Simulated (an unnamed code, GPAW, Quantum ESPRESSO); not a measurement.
# Bands by layer and vacuum level of monolayer Y2CI2, part 2 of 3

Wanted: the bands by layer, the work function or ionisation potential, and valence spectra of monolayer Y2CI2. Spin–orbit coupling is left out of the bands unless a step names it.

unnamed code, Quantum ESPRESSO 7.5 and GPAW 26.7.0; DFT, LDA, plane-wave PAW, default files, scalar-relativistic (the session's first sound run).

So far, gap on the k-mesh (eV): step 2 (the crystal that the slab is cut from) 0.455.

### 4. Bands by layer

The main run: bands along the zone's path, the projected DOS and the planar potential.

input.yaml

```yaml
crystal:
  lattice:
    - [3.7490514835, 3.0e-10, 0.0]
    - [-1.874525742, 3.2467738247, 0.0]
    - [0.0, 0.0, 21.9296945808]
  atoms:
    - { symbol: I, position: [0.6666666667, 0.3333333333, 0.6551299233] }
    - { symbol: "Y", position: [0.3333333333, 0.6666666667, 0.5587117034] }
    - { symbol: C, position: [0.0, 0.0, 0.5] }
    - { symbol: "Y", position: [0.6666666667, 0.3333333333, 0.4412882966] }
    - { symbol: I, position: [0.3333333333, 0.6666666667, 0.3448700767] }
kpoints:
  mp_grid: { grid: [12, 12, 1] }
scf:
  occupations: { method: fermi_dirac, width: 0.02 }
  n_extra_bands: 8
hamiltonian:
  xc: lda
  pseudopotentials: { kind: paw }
output:
  forces: true
  write_potential: true
  volumetric_format: []
  efg: { contact_densities: true }
  dos:
    projected: true
    de: 0.05
    e_range: [-30, 12]
    method: { smearing: { sigma: 0.12, scheme: gaussian } }
  eigenstates:
    kpoints:
      - [0.33333333, 0.33333333, 0.0]
      - [0.31666667, 0.31666667, 0.0]
      - [0.3, 0.3, 0.0]
      - [0.28333333, 0.28333333, 0.0]
      - [0.26666667, 0.26666667, 0.0]
      - [0.25, 0.25, 0.0]
      # [... 40 more points ...]
      - [0.36666667, 0.26666667, 0.0]
      - [0.35, 0.3, 0.0]
    e_range: [-8.0, 6.0]
    unfold:
      supercell_matrix: [[1, 0, 0], [0, 1, 0], [0, 0, 1]]
      layers:
        axis: 3
        edges: [0.162469, 0.437004, 0.437104, 0.562895, 0.562995, 0.837531]
```

Launch:

```sh
$ dft run input.yaml --threads 8 --pin off --max-ram 14336MiB --backend cpu --events-out ev --progress --plain --runs-dir out
```

Wall time 9 s (8 threads of Arm Neoverse N1, shared host); peak memory 0.96 GiB.

Numbers from this step:

| Item | Value |
| --- | --- |
| free energy | -22450.9545 eV |
| Fermi energy | 1.853 eV |
| gap on the k-mesh | 0.2012 eV |
| share of occupied states in no projected shell | 0.0043 of the occupied states in the window |
| ionisation potential, upper face | 5.106 eV |
| upper vacuum level less the lowest empty level (Kohn–Sham affinity) | 4.904 eV |
| ionisation potential, lower face | 5.106 eV |

A(k,E), total over k along the path and E. Zero: valence-band maximum.

Values in eV⁻¹, 12 rows by 16 columns, each cell a mean:
```
1.2 2.0 1.4 2.4 2.3 3.7 4.4 4.3 2.5 2.2 2.9 2.8 2.1 2.8 2.0 1.1
1.9 0.2 0.1 0.4 1.1 1.4 1.3 1.5 1.9 1.8 1.1 0.3 0.1 0.1 0.9 2.2
0.8 1.7 1.6 1.6 1.7 1.7 1.8 1.4 0.9 0.2 0.1 0.0 0.0 0.0 0.5 0.7
0.0 0.1 0.2 0.5 0.1 0.1 0.1 0.1 0.2 0.9 0.8 0.4 0.1 0.8 0.5 0.0
0.4 0.2 0.1 0.2 0.6 1.5 2.1 1.9 1.1 0.9 0.9 1.7 1.9 0.5 0.3 0.4
2.2 2.6 2.8 3.4 4.3 4.5 4.0 4.4 4.1 3.8 3.2 2.2 1.3 2.0 2.2 2.2
0.4 0.4 1.8 1.4 1.7 0.9 0.3 0.4 1.7 0.8 0.8 1.7 2.9 2.8 1.0 0.4
2.8 3.5 2.6 3.6 1.5 0.9 1.1 1.0 1.0 2.7 2.4 1.9 2.1 1.9 3.5 2.9
2.7 1.9 1.7 0.3 0.8 1.1 1.0 1.0 1.0 0.7 1.4 1.8 0.7 1.1 1.9 2.6
0.1 0.1 0.0 0.0 0.0 0.0 0.0 0.0 0.0 0.0 0.0 0.3 1.2 0.9 0.2 0.1
0.0 0.0 0.0 0.0 0.0 0.0 0.0 0.0 0.0 0.0 0.0 0.0 0.0 0.0 0.0 0.0
0.1 0.1 0.0 0.0 0.0 0.0 0.0 0.0 0.0 0.0 0.0 0.1 0.1 0.1 0.1 0.1
```
Columns: k along the path (Å⁻¹) from 0 to 2.64; rows upwards: E (eV) from -7.60 to 4.32.

A(k,E), top over k along the path and E. Zero: valence-band maximum.

Values in eV⁻¹, 12 rows by 16 columns, each cell a mean:
```
0.39 0.60 0.46 0.68 0.65 1.09 1.25 1.24 0.75 0.69 0.89 0.90 0.75 0.88 0.56 0.37
0.38 0.04 0.04 0.11 0.30 0.39 0.37 0.40 0.50 0.47 0.32 0.11 0.04 0.03 0.23 0.45
0.21 0.41 0.38 0.38 0.40 0.39 0.40 0.32 0.21 0.04 0.02 0.01 0.01 0.01 0.11 0.19
0.01 0.01 0.04 0.10 0.03 0.02 0.03 0.03 0.05 0.20 0.18 0.08 0.03 0.18 0.11 0.01
0.05 0.03 0.02 0.03 0.14 0.44 0.69 0.59 0.28 0.19 0.15 0.30 0.33 0.08 0.04 0.05
0.21 0.29 0.36 0.66 1.21 1.50 1.32 1.50 1.21 1.08 0.87 0.49 0.24 0.25 0.23 0.21
0.13 0.13 0.83 0.65 0.76 0.33 0.09 0.13 0.73 0.34 0.33 0.68 1.04 1.02 0.33 0.13
1.31 1.63 1.12 1.63 0.65 0.40 0.49 0.45 0.41 1.22 1.08 0.80 0.90 0.84 1.60 1.33
1.27 0.92 0.82 0.11 0.32 0.42 0.38 0.41 0.41 0.27 0.64 0.85 0.36 0.53 0.91 1.25
0.02 0.03 0.02 0.01 0.01 0.01 0.01 0.01 0.01 0.01 0.02 0.13 0.56 0.40 0.07 0.03
0.01 0.01 0.01 0.01 0.00 0.00 0.00 0.00 0.00 0.00 0.01 0.01 0.01 0.01 0.01 0.01
0.01 0.01 0.00 0.00 0.00 0.00 0.00 0.00 0.00 0.00 0.00 0.01 0.01 0.01 0.01 0.01
```
Columns: k along the path (Å⁻¹) from 0 to 2.64; rows upwards: E (eV) from -7.60 to 4.32.

A(k,E), middle over k along the path and E. Zero: valence-band maximum.

Values in eV⁻¹, 12 rows by 16 columns, each cell a mean:
```
0.42 0.78 0.51 0.98 0.96 1.51 1.76 1.70 1.03 0.86 1.16 0.95 0.63 1.06 0.92 0.34
1.10 0.07 0.06 0.16 0.47 0.66 0.56 0.67 0.92 0.83 0.44 0.13 0.04 0.04 0.40 1.26
0.37 0.92 0.87 0.82 0.94 0.94 0.99 0.79 0.52 0.08 0.02 0.02 0.02 0.02 0.26 0.35
0.02 0.03 0.13 0.30 0.06 0.04 0.04 0.04 0.10 0.50 0.45 0.20 0.08 0.45 0.27 0.02
0.30 0.15 0.09 0.10 0.32 0.63 0.71 0.73 0.49 0.52 0.57 1.11 1.22 0.34 0.25 0.31
1.82 2.06 2.11 2.09 1.88 1.52 1.34 1.41 1.64 1.69 1.51 1.23 0.83 1.47 1.72 1.80
0.12 0.11 0.15 0.13 0.17 0.24 0.16 0.17 0.24 0.10 0.18 0.37 0.76 0.71 0.30 0.13
0.19 0.29 0.32 0.37 0.21 0.11 0.10 0.11 0.13 0.28 0.30 0.27 0.29 0.24 0.28 0.19
0.13 0.10 0.09 0.03 0.13 0.21 0.21 0.22 0.19 0.12 0.11 0.10 0.03 0.05 0.10 0.13
0.01 0.01 0.01 0.01 0.01 0.01 0.01 0.01 0.01 0.01 0.01 0.03 0.09 0.07 0.01 0.01
0.01 0.01 0.01 0.00 0.00 0.00 0.00 0.00 0.00 0.00 0.00 0.01 0.01 0.01 0.01 0.01
0.11 0.08 0.04 0.00 0.00 0.00 0.00 0.00 0.00 0.00 0.00 0.05 0.07 0.08 0.10 0.11
```
Columns: k along the path (Å⁻¹) from 0 to 2.64; rows upwards: E (eV) from -7.60 to 4.32.

Peaks of A(k,E) at the labelled points: for each region the eleven nearest the zero at most, each over 6 % of that point's highest, and the highest may be left out; weight and spread sum the levels within three half widths or 0.3 eV, so near peaks share levels. Peaks of the spectral function, the first 40 of 85 rows:

```tsv
point	weight on	E (eV)	A (1/eV)	weight near the peak	rms spread of levels (eV)
K	total	-3.86	14.74	4	0.05
K	total	-3.78	15.24	4	0.05
K	total	-2.76	12.69	2	0
K	total	-1.4	12.45	2	0
K	total	-0.64	6.239	1	0
K	total	2.42	6.484	1	0
K	total	2.86	12.82	2	0
K	total	3.88	6.308	1	0
K	top	-3.86	7.082	1.908	0.05
K	top	-3.78	7.216	1.908	0.05
K	top	-2.76	5.896	0.931	0
K	top	-1.4	1.019	0.162	0
K	top	-0.64	0.69	0.11	0
K	top	2.42	2.022	0.315	0
K	top	2.86	2.223	0.344	0
K	top	3.88	2.347	0.374	0
K	middle	-3.76	0.814	0.183	0.049
K	middle	-2.76	0.894	0.138	0
K	middle	-1.4	10.41	1.676	0
K	middle	-0.64	4.853	0.779	0
K	middle	2.42	2.435	0.368	0
K	middle	2.86	8.354	1.309	0
K	middle	3.88	1.612	0.253	0
Γ	total	-4.2	6.338	1	0
Γ	total	-3.4	6.385	1	0
Γ	total	-1.52	13.35	3	0.055
Γ	total	-1.42	8.538	3	0.055
Γ	total	-0.76	12.89	2	0
Γ	total	0	12.76	2	0
Γ	total	2.26	13.03	3	0.094
Γ	total	2.46	7.147	3	0.094
Γ	total	3.6	6.413	1	0
Γ	total	3.96	6.731	1	0
Γ	total	4.32	12.84	2	0
Γ	top	-4.2	2.456	0.387	0
Γ	top	-3.4	2.938	0.461	0
Γ	top	-1.52	3.089	0.688	0.055
Γ	top	-1.42	1.966	0.688	0.055
Γ	top	-0.76	6.147	0.959	0
Γ	top	0	4.125	0.646	0
```

The DOS has structure finer than the step of the table below, so its rows give means over 2 eV, whole bins alone (the curve runs from -23.7 to 4.02 eV). Peaks (eV: height): total -21.4: 26.1, -12.5: 7.26, -2.9: 6.19, -0.8: 7.01; I 5p -4.2: 3.21, -3.5: 4.01, -2.9: 4.90, -1.6: 3.22; Y 4d -1.5: 1.75, -0.8: 2.09, 2.3: 1.97, 2.7: 2.08; C 2p -0.8: 3.74; I 5s -12.5: 6.63.

* holds the states left over by the projection beside any projected weight of its own. The DOS by E, zero at the valence-band maximum; means over each step; 7 of 9 lines; values in states/eV/cell:

```tsv
E (eV)	total	I 5p	Y 4d	C 2p	I 5s	C 2s	Y 5s
-22	6.00	0.0282	0.0386	0.0485	0.0124	0.0170	0.0235
-20	0.00195	5.3e-6	5.3e-6	6.2e-6	0	0	3.2e-6
-18	0	0	0	0	0	0	0
-16	0	0	0	0	0	0	0
-14	0.354	0.00291	0.00765	2.3e-4	0.303	2.7e-5	0.0356
-12	1.65	0.0118	0.0910	4.4e-4	1.48	4.0e-5	0.0449
-10	0	0	0	0	0	0	0
-8	1.00	0.00443	0.208	0.00124	0.00819	0.619	0.122
-6	7.7e-4	5.8e-4	1.2e-4	2.0e-5	0	0	4.9e-5
-4	3.08	2.34	0.387	0.0979	0.0384	0.0191	0.156
-2	4.33	2.47	0.867	0.788	0.0231	0.0128	0.0802
0	1.94	0.330	0.734	0.805	0.00344	6.0e-4	0.0147
2	1.51	0.143	1.21	0.0713	0.00295	0.00310	0.0113
```

Simulated valence spectra by photon energy, shown to 13 eV, since a deeper line would dwarf them at some energies; the 100 % can be that line's tail at the edge; this run's widths, added to any smearing of the DOS itself: Gaussian 0.6 eV, Lorentzian 0.05 eV plus 0.03 an eV of depth. The intensity by binding energy, zero at the valence-band maximum; values in % of the maximum within 13 eV:

```tsv
binding energy (eV)	21.2 eV	40.8 eV	1486.7 eV	8047.8 eV
-1.0	0.639	0.667	0.821	0.532
-0.5	1.50	1.48	1.55	0.989
0.0	9.43	9.59	7.53	4.72
0.5	54.5	57.4	29.1	14.7
1.0	99.2	99.7	59.0	30.8
1.5	86.4	78.7	79.8	51.0
2.0	47.2	37.8	65.3	46.7
2.5	37.5	27.6	64.2	48.1
3.0	57.5	42.5	98.8	74.4
3.5	48.6	36.6	83.0	62.6
4.0	36.0	26.6	62.5	47.1
4.5	24.7	18.0	43.6	32.9
5.0	6.86	5.18	12.2	9.11
5.5	1.52	1.39	2.97	2.14
6.0	0.877	1.01	1.88	1.27
6.5	0.843	1.18	1.78	1.09
7.0	1.65	2.58	2.73	1.26
7.5	8.19	13.1	10.5	3.10
8.0	14.2	24.2	19.1	5.81
8.5	4.64	8.97	7.94	3.25
9.0	0.986	2.01	2.60	1.57
9.5	0.429	0.969	1.98	1.54
10.0	0.267	0.741	2.13	1.90
10.5	0.191	0.699	2.70	2.67
11.0	0.147	0.789	4.06	4.40
11.5	-	1.21	8.51	10.0
12.0	-	3.47	31.4	39.0
12.5	-	7.84	76.4	96.1
```

Maxima picked by a test of local sharpness, so broad peaks and shoulders can be missing; peaks within 0.45 eV of a curve's cut are left out. Valence peaks, by row:

```tsv
photon energy (eV)	binding energy (eV)	height (% of the maximum within 13 eV)	main shell	its share (%)
21.2	7.904	14.9	Y 4d	74.35
21.2	3.104	58.33	I 5p	66.2
21.2	1.054	100	Y 4d	45.13
40.8	21.5	185.4	Y 4p	98.43
40.8	12.6	8.105	I 5s	62.11
40.8	7.904	24.91	C 2s	72.78
40.8	3.104	43.3	I 5p	66.49
40.8	1.004	100	C 2p	63.76
1487	21.5	483.8	Y 4p	99.5
1487	12.6	79.46	I 5s	94.47
1487	7.954	19.48	C 2s	55.97
1487	3.104	100	I 5p	87.28
1487	1.554	80.62	I 5p	76.25
8048	21.5	240.7	Y 4p	99.3
8048	12.6	100	I 5s	98.17
8048	8.004	5.844	C 2s	38.41
8048	3.104	75.36	I 5p	93.05
8048	1.654	53.38	I 5p	94.95
```

The planar mean, electrostatic potential oscillates, so the rows of the table below give means over windows of 1.9 Å about each position, cut where the curve ends. Its maxima inside the range that stand out by 2 % of the span (Å: eV): 7.5: -2.23, 8.6: -1.56, 10.5: -4.25, 11.4: -4.25, 13.3: -1.56, 14.5: -2.23. Its minima: 7.2: -2.64, 8.0: -3.43, 9.6: -11.1, 11.0: -5.27, 12.3: -11.1, 13.9: -3.43, 14.8: -2.64.

From the valence-band maximum. The planar mean, electrostatic potential by z; means over each step:

z (Å), planar mean, electrostatic potential (eV) and a bar from the least value:
```
     0.95        5.1 ##############################
     2.85        5.1 ##############################
     4.75        5.1 ##############################
     6.65        0.9 ####################
     8.55       -4.2 #######
    10.45       -6.7 #
    12.35       -7.2 
    14.25       -2.4 ############
    16.15        4.2 ############################
    18.05        5.1 ##############################
    19.95        5.1 ##############################
```

The intensity has structure finer than the step of the table below, so its rows give means over 1 eV, whole bins alone (the curve runs from -23.7 to 1.42 eV). Peaks (eV: height): Y L-beta2 -1.2: 99.9; C K -1.0: 99.9; C K, E along x -1.1: 91.0; C K, E along y -1.1: 91.0; C K, E along z -0.9: 124.

Shapes are the site's partial DOS without matrix elements, which overweights lines from ligand s bands. The intensity by emission energy less the core level's binding energy, zero at the valence-band maximum; means over each step; values in % of the unpolarised maximum:

```tsv
emission energy less the core level's binding energy (eV)	Y L-beta2	C K	C K, E along x	C K, E along y	C K, E along z
-23	1.58	0.378	0.428	0.428	0.277
-22	2.78	1.82	2.03	2.03	1.40
-21	2.65	1.45	1.51	1.51	1.34
-20	1.59	0.273	0.281	0.281	0.257
-19	1.15	0.0936	0.0983	0.0983	0.0842
-18	1.08	0.0529	0.0556	0.0556	0.0474
-17	1.21	0.0378	0.0395	0.0395	0.0344
-16	1.54	0.0315	0.0326	0.0326	0.0294
-15	2.29	0.0297	0.0299	0.0299	0.0292
-14	4.30	0.0359	0.0308	0.0308	0.0462
-13	8.05	0.0616	0.0423	0.0423	0.100
-12	7.95	0.0480	0.0437	0.0437	0.0566
-11	5.47	0.0405	0.0407	0.0407	0.0402
-10	6.11	0.0482	0.0494	0.0494	0.0459
-9	11.5	0.0753	0.0842	0.0842	0.0575
-8	19.8	0.149	0.185	0.185	0.0773
-7	15.9	0.126	0.133	0.133	0.113
-6	13.8	0.196	0.192	0.192	0.206
-5	23.6	0.902	0.758	0.758	1.19
-4	42.9	4.27	3.45	3.45	5.91
-3	60.1	6.50	7.07	7.07	5.35
-2	81.6	27.6	33.8	33.8	15.3
-1	93.8	87.4	82.0	82.0	98.3
0	50.5	23.0	22.2	22.2	24.6
```

Recipe: projected DOS times atomic cross section and asymmetry factor (unpolarised light, 45° from the beam), occupied states only, Fermi edge at 77 K, a Lorentzian width of 0.05 eV growing by 0.03 eV per eV of binding energy, and a resolution of 0.6 eV. Each atom is damped by exp[−depth/(λ cos θ)], θ = 0° from the normal, λ from the universal curve. Curves are cut 10 eV under the photon energy, above any shell that the free atom's threshold puts out of reach, or at the lower edge of the window: 11.2 eV at 21.2 eV, 23.7 eV at 40.8 eV, 23.7 eV at 1486.7 eV and 23.7 eV at 8047.8 eV. A star in tables and legends marks shells that hold the states left over by the projection (0.4 % of the filled ones), a stand-in for orbitals that the files don't project on. Matrix elements of the solid and inelastic losses aren't modelled, nor non-dipole terms, which matter above 3 keV.

How the area divides among the shells (%):

```tsv
shell	21.2 eV	40.8 eV	1486.7 eV	8047.8 eV
I 5s	0.0	1.3	9.2	19.5
I 5p	40.4	15.0	20.9	27.2
Y 4p	0.0	52.4	63.5	51.3
Y 4d	38.4	11.1	4.7	0.7
C 2s	1.5	3.8	1.1	0.4
C 2p	19.7	16.2	0.1	0.0
```

Cross sections used, in Mb an electron:

```tsv
shell	21.2 eV	40.8 eV	1486.7 eV	8047.8 eV
I 5s	-	0.050	9.6e-4	3.8e-5
I 5p	1.9	0.19	7.5e-4	1.8e-5
Y 4p	-	0.84	0.0021	2.9e-5
Y 4d	4.2	0.46	4.0e-4	1.0e-6
C 2s	0.58	0.56	3.1e-4	2.0e-6
C 2p	2.7	0.84	9.8e-6	1.2e-8
```

Regions along c: top from 12.3 to 18.4 Å, middle from 9.6 to 12.3 Å. The top region's edge passes close to a layer, so the weights are only a guide.

States with weight above 0.08 nearest the zero at K of the zone, within the window kept, -7.9 to 4.3 eV (levels that the program groups as degenerate share a row):

```tsv
E (eV)	weight, total	weight, top	weight, middle
-7.77	1.00	0.03	0.93
-3.88	1.00	0.48	0.04
-3.86	1.00	0.48	0.03
-3.77	2.00	0.94	0.12
-2.77	2.00	0.93	0.14
-1.41	2.00	0.16	1.68
-0.65	1.00	0.11	0.78
2.41	1.00	0.32	0.37
2.85	2.00	0.34	1.31
3.87	1.00	0.37	0.25
```

States with weight above 0.08 nearest the zero at Γ of the zone, within the window kept, -7.9 to 4.3 eV (levels that the program groups as degenerate share a row):

```tsv
E (eV)	weight, total	weight, top	weight, middle
-4.21	1.00	0.39	0.23
-3.41	1.00	0.46	0.08
-1.53	2.00	0.46	1.08
-1.42	1.00	0.23	0.55
-0.76	2.00	0.96	0.08
0.00	2.00	0.65	0.71
2.26	2.00	0.42	1.15
2.46	1.00	0.31	0.38
3.59	1.00	0.26	0.47
3.96	1.00	0.29	0.36
```

States with weight above 0.08 nearest the zero at M of the zone, within the window kept, -7.9 to 4.3 eV (levels that the program groups as degenerate share a row):

```tsv
E (eV)	weight, total	weight, top	weight, middle
-3.04	1.00	0.41	0.19
-2.82	1.00	0.46	0.07
-1.92	1.00	0.41	0.17
-1.75	1.00	0.17	0.66
-1.71	1.00	0.49	0.03
-0.75	1.00	0.11	0.77
-0.47	1.00	0.14	0.72
0.20	1.00	0.23	0.55
3.53	1.00	0.35	0.30
3.98	1.00	0.38	0.24
```

The largest force component on a free atom is 0.117 eV/Å. The relaxation held a dispersion term that this run leaves out, so the two needn't agree; the term doesn't enter the levels.

### 5. The same cell in Quantum ESPRESSO

This step: DFT, LDA, plane waves, ultrasoft GBRV pseudopotentials, scalar-relativistic (Quantum ESPRESSO 7.5).

The main run's cell is run in Quantum ESPRESSO, with other potentials, to see which digits hang on the program.

scf.in

```
&control
  calculation = 'scf'
  prefix = 'pes'
  outdir = './tmp'
  pseudo_dir = './pp'
  tprnfor = .true.
/
&system
  ibrav = 0
  nat = 5
  ntyp = 3
  ecutwfc = 40.0
  ecutrho = 200.0
  occupations = 'smearing'
  nbnd = 28
  smearing = 'fd'
  degauss = 0.00147
/
&electrons
  conv_thr = 5e-09
  mixing_beta = 0.3
  electron_maxstep = 120
  mixing_mode = 'local-TF'
/
ATOMIC_SPECIES
I 126.9045 i_lda_v1.uspp.F.UPF
Y 88.9058 y_lda_v1.4.uspp.F.UPF
C 12.0110 c_lda_v1.2.uspp.F.UPF
CELL_PARAMETERS angstrom
 3.749051484 0.000000000 0.000000000
 -1.874525742 3.246773825 -0.000000000
 0.000000000 -0.000000000 21.929694581
ATOMIC_POSITIONS crystal
I 0.666666667 0.333333333 0.655129923
Y 0.333333333 0.666666667 0.558711703
C 0.000000000 -0.000000000 0.500000000
Y 0.666666667 0.333333333 0.441288297
I 0.333333333 0.666666667 0.344870077
K_POINTS automatic
12 12 1 0 0 0
```

Launch:

```sh
$ OMP_NUM_THREADS=1 mpirun -n 8 pw.x -nk 8 -in scf.in > scf.out
```

This step gave:

```
free energy       : -4448.1285 eV
Fermi energy      : 1.274 eV
gap on the k-mesh : 0.1978 eV
```

### 6. Quantum ESPRESSO: planar potential

pp.x writes the bare plus Hartree potential and average.x takes its planar mean, whose flat part in the vacuum is the vacuum level.

pp.in

```
&inputpp
  prefix = 'pes'
  outdir = './tmp'
  filplot = 'v.dat'
  plot_num = 11
/
```

average.in

```
1
v.dat
1.0
400
3
3.779
```

Launch:

```sh
$ OMP_NUM_THREADS=1 pp.x -in pp.in > pp.out
$ OMP_NUM_THREADS=1 average.x < average.in > average.out
```

This step gave:

| Property | Result |
| --- | --- |
| ionisation potential, upper face | 5.114 eV |
| upper vacuum level less the lowest empty level (Kohn–Sham affinity) | 4.916 eV |
| ionisation potential, lower face | 5.114 eV |

The planar mean, electrostatic potential oscillates, so the rows of the table below give means over windows of 1.92 Å about each position, cut where the curve ends. Its maxima inside the range that stand out by 2 % of the span (Å: eV): 8.6: -1.49, 10.5: -3.89, 11.4: -3.89, 13.3: -1.49. Its minima: 7.6: -15.5, 9.6: -17.6, 11.0: -5.33, 12.3: -17.6, 14.4: -15.5.

From the valence-band maximum. Planar mean, electrostatic potential against z; means over each step:

```tsv
z (Å)	planar mean, electrostatic potential (eV)
0.96	5.11
2.88	5.11
4.80	5.07
6.72	-3.29
8.64	-7.98
10.56	-7.80
12.48	-9.56
14.40	-8.53
16.32	4.54
18.24	5.11
20.16	5.11
```

### 7. Projected DOS and spectra

projwfc.x splits the states by atom and shell, which the spectra need, since each shell has its own cross section.

projwfc.in

```
&projwfc
  prefix = 'pes'
  outdir = './tmp'
  filpdos = 'pes'
  ngauss = 0
  degauss = 0.00882
  DeltaE = 0.05
  Emin = -28.73
  Emax = 13.27
/
```

Launch:

```sh
$ OMP_NUM_THREADS=1 mpirun -n 8 projwfc.x -in projwfc.in > projwfc.out
```

Numbers from this step:

| Quantity | Value |
| --- | --- |
| gap from the DOS mesh | 0.198 eV |
| share of occupied states in no projected shell | 0.0019 of the occupied states in the window |

The DOS has structure finer than the step of the table below, so its rows give means over 1 eV, whole bins alone (the curve runs from -23.7 to 4.02 eV). Peaks (eV: height): total -21.4: 26.4, -12.5: 7.30, -2.9: 6.24, -1.5: 7.04; I 5p -4.2: 3.03, -3.5: 3.88, -2.9: 4.77, -1.6: 3.18; Y 4d -1.5: 1.70, -0.8: 2.07, 2.3: 1.94, 2.7: 2.02; C 2p -0.8: 3.42; I 5s -12.5: 6.01.

Table of DOS by E, zero at the valence-band maximum; means over each step; 7 of 9 lines; values in states/eV/cell:

```tsv
E (eV)	total	I 5p	Y 4d	C 2p	I 5s	Y 5p	C 2s
-23	0	0	0	0	0	0	0
-22	5.93	0.0306	0.0422	0.0621	0.0113	0.0814	0.0225
-21	6.06	0.0234	0.0286	0.0294	0.00765	0.0908	0.00125
-20	0	0	0	0	0	0	0
-19	0	0	0	0	0	0	0
-18	0	0	0	0	0	0	0
-17	0	0	0	0	0	0	0
-16	0	0	0	0	0	0	0
-15	0	0	0	0	0	0	0
-14	0.00269	0	2.4e-5	0	0.00180	4.5e-4	8.7e-6
-13	2.80	0.0102	0.124	5.1e-4	2.11	0.438	0.00139
-12	1.20	0.00154	0.0826	1.9e-4	0.999	0.108	5.4e-4
-11	0	0	0	0	0	0	0
-10	0	0	0	0	0	0	0
-9	0.00533	5.4e-5	1.4e-4	0	7.1e-5	0.00119	0.00253
-8	1.99	0.00727	0.364	2.5e-4	0.00795	0.407	1.05
-7	0.00158	0	4.1e-4	0	0	2.7e-4	8.7e-4
-6	0	0	0	0	0	0	0
-5	0.515	0.378	0.0633	0.00947	0.00191	0.0294	0.00120
-4	3.08	2.23	0.367	0.0805	0.0491	0.180	0.0198
-3	4.71	3.48	0.563	0.119	0.111	0.268	0.0281
-2	3.47	2.21	0.612	0.416	0.0178	0.139	0.00566
-1	5.73	1.38	1.58	2.30	0.00633	0.360	0.00255
0	0.679	0.210	0.257	0.188	0.00120	0.0151	2.2e-4
1	1.25	0.118	1.01	0.0850	0.00111	0.0101	2.0e-4
2	1.23	0.107	1.01	0.0481	0.00250	0.00976	0.00157
3	1.85	0.179	1.33	0.0782	0.0247	0.0805	0.00629
```

(Part 2 of 3 ends here.)

[Logs are printed without paths, hosts, clocks, repeated set-up lines and the standing remarks that a program may print on its own settings, such as how far it seeks lower states.]

[Hosts, paths, dates, database ids (printed as entryN), source tags and the programs' standing remarks are cut or masked in the printed files.]

[Maps of the electrostatic potential energy from the unnamed code leave out the sawtooth potential of an applied field or a dipole correction, so their vacuum need not be flat; work functions include it.]
